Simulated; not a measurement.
# Polarisability and absorbance of two-dimensional CdF2 (model structure)

A sheet has no bulk dielectric constant, so the results for CdF2 (model structure) are given per area. The cell was made here by substitution or stacking, whether or not such a phase is known.

Program: an electronic-structure code. Level of theory: DFT, PBE, plane-wave PAW, default files, scalar-relativistic, independent-particle optical response without local fields. Results are calculated unless marked as measured.

## (1) Starting point

The cell holds 3 atoms: 1 Cd and 2 F. Cell: a = 3.128 Å, b = 3.128 Å, c = 28.211 Å, α = 90.0°, β = 90.0°, γ = 90.0°. All Cl replaced by F in a single layer of CdCl2. Vacuum lies along c. The height across the vacuum is the one that the program set for its solve, not the one typed.

## (2) Relaxation

The structure was built or cut out here, so it is relaxed before any spectrum is computed.

This step: DFT, PBE, plane-wave PAW, default files, scalar-relativistic, relaxation.

input.yaml

```yaml
crystal:
  lattice:
    - [3.12810118, 0.0, 0.0]
    - [0.0, 3.12810118, 0.0]
    - [0.0, 0.0, 18.87485745]
  atoms:
    - { symbol: Cd, position: [0.0, 0.0, 0.5] }
    - { symbol: F, position: [0.5, 0.0, 0.44157016] }
    - { symbol: F, position: [0.0, 0.5, 0.55842984] }
  periodic: [true, true, false]
kpoints:
  mp_grid: { grid: [7, 7, 1] }
scf:
  occupations: { method: fermi_dirac, width: 0.05 }
hamiltonian:
  xc: pbe
  pseudopotentials: { kind: paw }
output:
  forces: true
  stress: true
relax:
  f_tol: 0.02
  max_steps: 50
  cell: {}
```

Command:

```sh
> dft run input.yaml --threads 4 --pin off --max-ram 8192MiB --backend cpu --events-out ev --progress --plain --runs-dir out
```

Numbers of over 12 decimals in the logs are rounded to 6 here.

The program printed:

```text
Warning: crystal.periodic: the lattice vector that does not repeat stood 0.000° off the slab's normal, 18.875 Å along it as the deck builds it. The run solves the slab on a vector along the normal, 28.211 Å long, with every atom where it was (on the deck's vector they left 16.67 Å outside them, and the widest stretch free of ions among them is 1.10 Å). A fractional position that the run reports is one of the run's ce [...]
crystal.periodic: the lattice vector that does not repeat stood 0.000° off the slab's normal, 18.875 Å along it as the deck builds it. The run solves the slab on a vector along the normal, 28.211 Å long, with every atom where it was (on the deck's vector they left 16.67 Å outside them, and the widest stretch free of ions among them is 1.10 Å). A fractional position that the run reports is one of the run's cell, which [...]
Engine: dft, x86_64-unknown-linux-gnu
Pseudopotentials: kind: paw
Pseudopotential: Cd, paw, valence charge 20, recommended cutoff 420 eV (normal), Cd.paw
Pseudopotential: F, paw, valence charge 7, recommended cutoff 420 eV (normal), F.paw
Functional definition: PBE
  parameter kappa = 0.804
  parameter beta = 0.066725
  exchange = pbe_x(kappa = kappa, mu = beta*pi^2/3)
  correlation = pbe_c(beta = beta)
Crystal: 3 atoms, lattice volume = 276.049 Å³
Basis set: ecut = 420 eV, 5439 PW (Γ), exchange–correlation on 48×48×384 points (8 copies of the dense FFT grid, shifted against one another)
Bands: 21, of which v1, the nominal top of the filled ones, is band 17 counted from 1 (16 counted from 0)
Symmetry: 8 space group operations
Space group: P-4m2 (ITA 115), of the structure as read, at distance tolerance 6.5e-5 Å
k-points: 10 of 49
Non-local potential: Cd, projectors of the file, l = 0: 3, l = 1: 2, l = 2: 2, l = 3: 1
Non-local potential: F, projectors of the file, l = 0: 2, l = 1: 2, l = 2: 1
PAW form: soft (Blöchl's): semilocal exchange-correlation on the pseudo side does not see the compensation charge
PAW one-centre angular grid: Cd, 590 points (default); XC on 64 Gauss nodes
PAW one-centre angular grid: F, 110 points (default); XC on 64 Gauss nodes
Initial density: superposition of atomic densities (neutral atoms: chi_scale 0, normalization atom), corrected by the library's trained network
Initial wavefunctions: pseudopotential atomic-orbital guess
Functional: x = pbe(κ = 0.804, μ = 0.219515), c = pbe(β = 0.066725)
SCF iter   1: F=—  HF=-9869.498964 eV  |F-HF|=—  |Δ(HF+E_count)|=         —  Δρ=1.86e-3  dr2=8.80e-3  ethr=1.77e-3  ⟨swp⟩=10.9  Hψ=1454  notcnv=0
preconditioner: auto → none  [insulator: Δε(μ)=3.525 eV  Ē_g=15.502 eV  σ=0.050 eV  W_gap=1.00  n_scr=16 (ndim 8)  ℏωp=11.4 eV  f_vac=0.833  D(μ)=0.00/eV (n_scr^D=0)  ε∞_Penn≈1.5]
SCF iter   2: F=—  HF=-9869.497910 eV  |F-HF|=—  |Δ(HF+E_count)|=   1.05e-3  Δρ=1.20e-3  dr2=2.56e-3  ethr=2.59e-5  ⟨swp⟩=3.3  Hψ=595  notcnv=0
SCF iter   3: F=—  HF=-9869.497367 eV  |F-HF|=—  |Δ(HF+E_count)|=   5.44e-4  Δρ=2.74e-4  dr2=2.10e-4  ethr=7.52e-6  ⟨swp⟩=2.7  Hψ=406  notcnv=0
SCF iter   4: F=—  HF=-9869.497586 eV  |F-HF|=—  |Δ(HF+E_count)|=   2.19e-4  Δρ=9.80e-5  dr2=2.58e-5  ethr=6.17e-7  ⟨swp⟩=2.9  Hψ=431  notcnv=0
SCF iter   5: F=—  HF=-9869.497756 eV  |F-HF|=—  |Δ(HF+E_count)|=   1.70e-4  Δρ=1.92e-5  dr2=9.67e-7  ethr=7.58e-8  ⟨swp⟩=3.6  Hψ=464  notcnv=0
SCF iter   6: F=-9869.497767 eV  HF=-9869.497767 eV  |F-HF|=4.39e-8  |Δ(HF+E_count)|=   1.10e-5  Δρ=5.11e-6  dr2=3.01e-8  ethr=2.94e-10  ⟨swp⟩=8.8  Hψ=1181  notcnv=0
SCF 1 converged in 6 iterations: F = -9869.497767 eV  dr2 = 3.01e-8
  greatest PAW one-centre occupation: 1.001 electrons in one spin orbital (limit 2), on the Cd atom at site 0 (counted from 0), in its partial waves of l = 1
relax step   1: F+E_penalty+E_count = -9869.49776745 eV  Δ(F+E_penalty+E_count) = +0.000e0 eV  max|allowed force component| = 4.525e0 eV/Å  Δτ_max = 0.0000 Å  P = +21.019 N/m  Ω = 276.049 Å³  fix = [c, alpha, beta]  reactions: c +0.000 N/m  (6 SCF iters, dr2 threshold 1.00e-7 eV, accepted)
Crystal: 3 atoms, lattice volume = 303.738 Å³
Basis set: ecut = 420 eV, 6023 PW (Γ), exchange–correlation on 48×48×384 points (8 copies of the dense FFT grid, shifted against one another)
Initial density: handed on by an earlier stage of this run
Initial wavefunctions: those handed on with the density
iter 1 solved again at ethr=5.19e-4 eV; its pass at ethr=3.10e-3 eV (dr2=1.77e-1 eV) is discarded
SCF iter   1: F=—  HF=-9870.961856 eV  |F-HF|=—  |Δ(HF+E_count)|=         —  Δρ=9.79e-3  dr2=1.76e-1  ethr=5.19e-4  ⟨swp⟩=2.0  Hψ=1545  notcnv=0
preconditioner: auto → none  [insulator: Δε(μ)=3.452 eV  Ē_g=14.521 eV  σ=0.050 eV  W_gap=1.00  n_scr=16 (ndim 8)  ℏωp=10.9 eV  f_vac=0.832  D(μ)=0.00/eV (n_scr^D=0)  ε∞_Penn≈1.6]
SCF iter   2: F=—  HF=-9870.905720 eV  |F-HF|=—  |Δ(HF+E_count)|=   5.61e-2  Δρ=3.71e-3  dr2=2.55e-2  ethr=5.17e-4  ⟨swp⟩=3.9  Hψ=474  notcnv=0
SCF iter   3: F=—  HF=-9870.900234 eV  |F-HF|=—  |Δ(HF+E_count)|=   5.49e-3  Δρ=1.62e-3  dr2=3.11e-3  ethr=7.49e-5  ⟨swp⟩=2.8  Hψ=432  notcnv=0
SCF iter   4: F=—  HF=-9870.900096 eV  |F-HF|=—  |Δ(HF+E_count)|=   1.38e-4  Δρ=5.80e-4  dr2=2.61e-4  ethr=9.14e-6  ⟨swp⟩=3.0  Hψ=436  notcnv=0
SCF iter   5: F=—  HF=-9870.900349 eV  |F-HF|=—  |Δ(HF+E_count)|=   2.53e-4  Δρ=2.18e-4  dr2=4.18e-5  ethr=7.69e-7  ⟨swp⟩=2.4  Hψ=367  notcnv=0
SCF iter   6: F=—  HF=-9870.900390 eV  |F-HF|=—  |Δ(HF+E_count)|=   4.14e-5  Δρ=2.47e-5  dr2=8.75e-7  ethr=1.23e-7  ⟨swp⟩=3.2  Hψ=412  notcnv=0
SCF iter   7: F=-9870.900391 eV  HF=-9870.900391 eV  |F-HF|=2.46e-9  |Δ(HF+E_count)|=   1.19e-6  Δρ=3.78e-6  dr2=2.12e-8  ethr=8.82e-10  ⟨swp⟩=6.7  Hψ=949  notcnv=0
SCF 2 converged in 7 iterations: F = -9870.900391 eV  dr2 = 2.12e-8
  greatest PAW one-centre occupation: 1.000 electrons in one spin orbital (limit 2), on the Cd atom at site 0 (counted from 0), in its partial waves of l = 1
relax step   2: F+E_penalty+E_count = -9870.90039113 eV  Δ(F+E_penalty+E_count) = -1.403e0 eV  max|allowed force component| = 1.259e0 eV/Å  Δτ_max = 0.1105 Å  P = +6.967 N/m  Ω = 303.738 Å³  energy of the carried Pulay correction = -1.536e-2 eV  fix = [c, alpha, beta]  reactions: c +0.000 N/m  (7 SCF iters, dr2 threshold 3.00e-7 eV, accepted)
Crystal: 3 atoms, lattice volume = 326.287 Å³
Basis set: ecut = 420 eV, 6411 PW (Γ), exchange–correlation on 48×48×384 points (8 copies of the dense FFT grid, shifted against one another)
iter 1 solved again at ethr=6.85e-5 eV; its pass at ethr=3.10e-3 eV (dr2=2.33e-2 eV) is discarded
[...]
relax step   7: F+E_penalty+E_count = -9871.31084348 eV  Δ(F+E_penalty+E_count) = -1.567e-1 eV  max|allowed force component| = 6.935e-3 eV/Å  Δτ_max = 0.0000 Å  P = +2.337 N/m  Ω = 338.695 Å³  fix = [c, alpha, beta]  reactions: c +0.000 N/m  stress off target by 2.34e0 N/m on what of the cell is left free  SCF on the basis re-selected at this cell (its energy is not comparable with the rows above)  (8 SCF iters)
relax step   8: F+E_penalty+E_count = -9871.38656607 eV  Δ(F+E_penalty+E_count) = -7.572e-2 eV  max|allowed force component| = 2.306e-3 eV/Å  Δτ_max = 0.0676 Å  P = +1.515 N/m  Ω = 359.681 Å³  energy of the carried Pulay correction = -1.338e-2 eV  fix = [c, alpha, beta]  reactions: c +0.000 N/m  (6 SCF iters, dr2 threshold 3.00e-7 eV, accepted)
relax step   9: F+E_penalty+E_count = -9871.41259983 eV  Δ(F+E_penalty+E_count) = -2.603e-2 eV  max|allowed force component| = 6.006e-2 eV/Å  Δτ_max = 0.0976 Å  P = -0.159 N/m  Ω = 391.024 Å³  energy of the carried Pulay correction = -4.546e-2 eV  fix = [c, alpha, beta]  reactions: c -0.000 N/m  (6 SCF iters, dr2 threshold 3.00e-7 eV, accepted)
relax step  10: F+E_penalty+E_count = -9871.41278450 eV  Δ(F+E_penalty+E_count) = -1.847e-4 eV  max|allowed force component| = 1.926e-2 eV/Å  Δτ_max = 0.0089 Å  P = -0.054 N/m  Ω = 391.432 Å³  energy of the carried Pulay correction = -4.588e-2 eV  fix = [c, alpha, beta]  reactions: c -0.000 N/m  (5 SCF iters, dr2 threshold 2.25e-7 eV, accepted)
relax step  11: F+E_penalty+E_count = -9871.41269460 eV  Δ(F+E_penalty+E_count) = +8.990e-5 eV  max|allowed force component| = 2.289e-4 eV/Å  Δτ_max = 0.0040 Å  P = -0.001 N/m  Ω = 391.587 Å³  energy of the carried Pulay correction = -4.604e-2 eV  fix = [c, alpha, beta]  reactions: c -0.000 N/m  (6 SCF iters, dr2 threshold 4.90e-9 eV, accepted)
relax step  12: F+E_penalty+E_count = -9871.48386785 eV  Δ(F+E_penalty+E_count) = -7.117e-2 eV  max|allowed force component| = 7.796e-5 eV/Å  Δτ_max = 0.0000 Å  P = +0.720 N/m  Ω = 391.587 Å³  fix = [c, alpha, beta]  reactions: c +0.000 N/m  stress off target by 7.20e-1 N/m on what of the cell is left free  SCF on the basis re-selected at this cell (its energy is not comparable with the rows above)  (8 SCF iters)
relax step  13: F+E_penalty+E_count = -9871.49211623 eV  Δ(F+E_penalty+E_count) = -8.248e-3 eV  max|allowed force component| = 2.366e-2 eV/Å  Δτ_max = 0.0760 Å  P = +0.023 N/m  Ω = 413.595 Å³  energy of the carried Pulay correction = -1.170e-2 eV  fix = [c, alpha, beta]  reactions: c +0.000 N/m  (6 SCF iters, dr2 threshold 3.00e-7 eV, accepted)
relax step  14: F+E_penalty+E_count = -9871.49012182 eV  Δ(F+E_penalty+E_count) = +1.994e-3 eV  max|allowed force component| = 3.519e-4 eV/Å  Δτ_max = 0.0194 Å  P = +0.002 N/m  Ω = 417.282 Å³  energy of the carried Pulay correction = -1.424e-2 eV  fix = [c, alpha, beta]  reactions: c +0.000 N/m  (6 SCF iters, dr2 threshold 3.50e-8 eV, accepted)
relax step  15: F+E_penalty+E_count = -9871.50660546 eV  Δ(F+E_penalty+E_count) = -1.648e-2 eV  max|allowed force component| = 2.833e-4 eV/Å  Δτ_max = 0.0000 Å  P = +0.097 N/m  Ω = 417.282 Å³  fix = [c, alpha, beta]  reactions: c +0.000 N/m  stress off target by 9.69e-2 N/m on what of the cell is left free  SCF on the basis re-selected at this cell (its energy is not comparable with the rows above)  (7 SCF iters)
relax step  16: F+E_penalty+E_count = -9871.50561145 eV  Δ(F+E_penalty+E_count) = +9.940e-4 eV  max|allowed force component| = 1.365e-3 eV/Å  Δτ_max = 0.0130 Å  P = +0.006 N/m  Ω = 420.750 Å³  energy of the carried Pulay correction = -1.401e-3 eV  fix = [c, alpha, beta]  reactions: c +0.000 N/m  (6 SCF iters, dr2 threshold 1.58e-8 eV, accepted)
iter 1 solved again at ethr=8.43e-7 eV; its pass at ethr=3.10e-3 eV (dr2=2.87e-4 eV) is discarded
SCF iter   1: F=—  HF=-9871.506850 eV  |F-HF|=—  |Δ(HF+E_count)|=         —  Δρ=3.41e-5  dr2=6.72e-7  ethr=8.43e-7  ⟨swp⟩=3.7  Hψ=1912  notcnv=0
eigensolver tolerance schedule: the retry pair's looser diagonalisation over-reported the residual by 425.94 of it (diagonalisation noise at 0.13 of the residual, at the tolerance the schedule requests for it); recorded, not acted on — ethr = c·dr2/N_el stays at c = 1.0e-1
preconditioner: auto → Resta (q_TF=auto, 1.794 Å⁻¹)  ε∞=1.5  [insulator: Δε(μ)=3.823 eV  Ē_g=13.629 eV  σ=0.050 eV  W_gap=1.00  n_scr=44 (ndim 8)  ℏωp=9.2 eV  f_vac=0.850  D(μ)=0.00/eV (n_scr^D=0)  ε∞_Penn≈1.5  vacuum switching on, ρ_ref=1.3e-2 e/Å³]
SCF iter   2: F=—  HF=-9871.506981 eV  |F-HF|=—  |Δ(HF+E_count)|=   1.31e-4  Δρ=1.55e-5  dr2=3.01e-7  ethr=1.98e-9  ⟨swp⟩=3.3  Hψ=501  notcnv=0
SCF iter   3: F=—  HF=-9871.507046 eV  |F-HF|=—  |Δ(HF+E_count)|=   6.50e-5  Δρ=8.54e-6  dr2=4.79e-8  ethr=8.86e-10  ⟨swp⟩=2.1  Hψ=291  notcnv=0
SCF iter   4: F=—  HF=-9871.507085 eV  |F-HF|=—  |Δ(HF+E_count)|=   3.85e-5  Δρ=5.11e-7  dr2=6.34e-10  ethr=1.41e-10  ⟨swp⟩=2.6  Hψ=377  notcnv=0
SCF iter   5: F=—  HF=-9871.507085 eV  |F-HF|=—  |Δ(HF+E_count)|=   2.89e-7  Δρ=1.99e-7  dr2=4.47e-11  ethr=1.86e-12  ⟨swp⟩=3.1  Hψ=370  notcnv=0
SCF iter   6: F=-9871.507085 eV  HF=-9871.507085 eV  |F-HF|=1.84e-10  |Δ(HF+E_count)|=   1.70e-7  Δρ=4.08e-8  dr2=2.81e-12  ethr=1.00e-12  ⟨swp⟩=7.4  Hψ=1097  notcnv=0
SCF 17 converged in 6 iterations: F = -9871.507085 eV  dr2 = 2.81e-12
relax step  17: F+E_penalty+E_count = -9871.50708523 eV  Δ(F+E_penalty+E_count) = -1.474e-3 eV  max|allowed force component| = 1.376e-3 eV/Å  Δτ_max = 0.0000 Å  P = +0.013 N/m  Ω = 420.750 Å³  fix = [c, alpha, beta]  reactions: c +0.000 N/m  stress off target by 1.29e-2 N/m on what of the cell is left free  SCF on the basis re-selected at this cell (its energy is not comparable with the rows above)  (6 SCF iters)
basis re-selected at this cell: Δ(F+E_penalty+E_count) = -1.474e-3 eV, ΔP = +0.007 N/m vs the last step (what re-selecting the basis moved, of the pressure what is left beyond the Pulay correction that the steps carried, after the strain that the cell walked since its last selection, with what the two solves' SCF thresholds leave and, on support functions, any second-order correction that the steps lacked; it is no m [...]
SCF converged after 6 iterations
Free energy (F): -9871.507085 eV
Harris-Foulkes:  -9871.507085 eV  (|F-HF|=1.84e-10)
Internal energy: -9871.507085 eV  (E = F + TS)
E sigma→0 (E₀):  -9871.507085 eV
Fermi energy:    -6.473573 eV
--- Per-component energies (eV) ---
  E_band       = -982.745070
  E_kinetic    = 915.551988
  E_local      = -48699.844757  (includes V_loc(G=0)·N_el)
  E_nonlocal   = 183.463709
  E_hartree    = 23858.786698
  E_xc         = -334.144999
  E_vxc        = -423.104758  (∫ρ·V_xc dr)
  E_paw        = -4486.857630  (= ΣΔE_a)
  E_vpaw       = -676.388814  (= ΣTr[D̂ρ^β])
  E_aug_tail   = 0.004096  (compensation charges beyond the density's cutoff)
  E_ewald      = 18691.533810
  E_smearing   = -0.000000  (= −TS)
  E_closure    = -0.000000  (closes the sum)
  Σ components = -9871.507085   (vs F -9871.507085, Δ=0.00e0)
--- Forces (eV/Å), atoms counted from 1 ---
  atom   1  Cd     0.00000000     0.00000000     0.00000000
  atom   2  F      0.00000000     0.00000000     0.00137562
  atom   3  F      0.00000000     0.00000000    -0.00137562
  max |Σ_I F_I| component: 1.63e-16 eV/Å
--- 2D stress c σ (N/m, compression-positive) ---
        0.012866      -0.000000      -0.000000
       -0.000000       0.012866       0.000000
       -0.000000       0.000000       0.000000
  P = ½ c Tr σ = 0.0129 N/m
--- Relaxed structure (13 steps of the walk, 13 accepted, 4 SCFs on fresh bases) ---
  F+E_penalty+E_count = -9871.50708523 eV   max|allowed force component| = 1.376e-3 eV/Å   (the final SCF, on the basis selected at the relaxed cell)
  cell:  # Å, volume = 420.7501 Å³
    - [3.861888, 0, 0]
    - [0, 3.861888, 0.0]
    - [0, 0.0, 28.211420]
  atoms:
    - { symbol: Cd, position: [0, 0, 0.334525] }
    - { symbol: F, position: [0.500000, 0, 0.301332] }
    - { symbol: F, position: [0, 0.500000, 0.367718] }
```

Wall time 16 s (4 threads of Intel Xeon Platinum 8559C (Emerald Rapids), shared host); peak memory 0.65 GiB; 59 s of CPU time.

With the open boundary the program solves in a cell lengthened to 28.2 Å along the normal; volumes below are of that cell.

Step by step:

```csv
step,energy less that of the first step (eV),largest force component (eV/Å),volume (Å³)
1,0.0000,4.5251,276.05
2,-1.4026,1.2588,303.74
3,-1.6333,0.3303,326.29
4,-1.6527,0.0777,342.06
5,-1.6558,0.0499,339.14
6,-1.6564,0.0001,338.69
7*,-1.8131,0.0069,338.69
8,-1.8888,0.0023,359.68
9,-1.9148,0.0601,391.02
10,-1.9150,0.0193,391.43
11,-1.9149,0.0002,391.59
12*,-1.9861,0.0001,391.59
13,-1.9943,0.0237,413.59
14,-1.9924,0.0004,417.28
15*,-2.0088,0.0003,417.28
16,-2.0078,0.0014,420.75
17*,-2.0093,0.0014,420.75
```

Relaxation steps marked * repeat the geometry before them on a plane-wave basis chosen anew for their cell, so energy and pressure can jump there.

Forces are held to the 8 operations that the run works with; a distortion that breaks them can't arise in this run.

```csv
cell as run,before,after,change
a (Å),3.128,3.862,+23.5 %
b (Å),3.128,3.862,+23.5 %
```

The atoms that moved most (Å, along periodic axes as changes of fractional coordinates times the final cell, across vacuum about the mean position):

```csv
atom,dx,dy,dz,length
F3,0.000,0.000,-0.166,0.166
F2,0.000,0.000,0.166,0.166
```

Final coordinates:

```cif
data_structure
_symmetry_space_group_name_H-M 'P 1'
_symmetry_Int_Tables_number 1
_cell_length_a 3.8619
_cell_length_b 3.8619
_cell_length_c 28.2114
_cell_angle_alpha 90.000
_cell_angle_beta 90.000
_cell_angle_gamma 90.000
_cell_volume 420.75
loop_
_atom_site_label
_atom_site_type_symbol
_atom_site_fract_x
_atom_site_fract_y
_atom_site_fract_z
_atom_site_occupancy
Cd1 Cd 0.00000 0.00000 0.33453 1
F2 F 0.50000 0.00000 0.30133 1
F3 F 0.00000 0.50000 0.36772 1
```

The relaxation ends with a largest force component of 0.0014 eV/Å.

(Part 1 of 2 ends here.)

[Logs are printed without paths, hosts, clocks, repeated set-up lines and the standing remarks that a program may print on its own settings, such as how far it seeks lower states.]

[Hosts, paths, dates, database ids (printed as entryN), source tags and the programs' standing remarks are cut or masked in the printed files.]
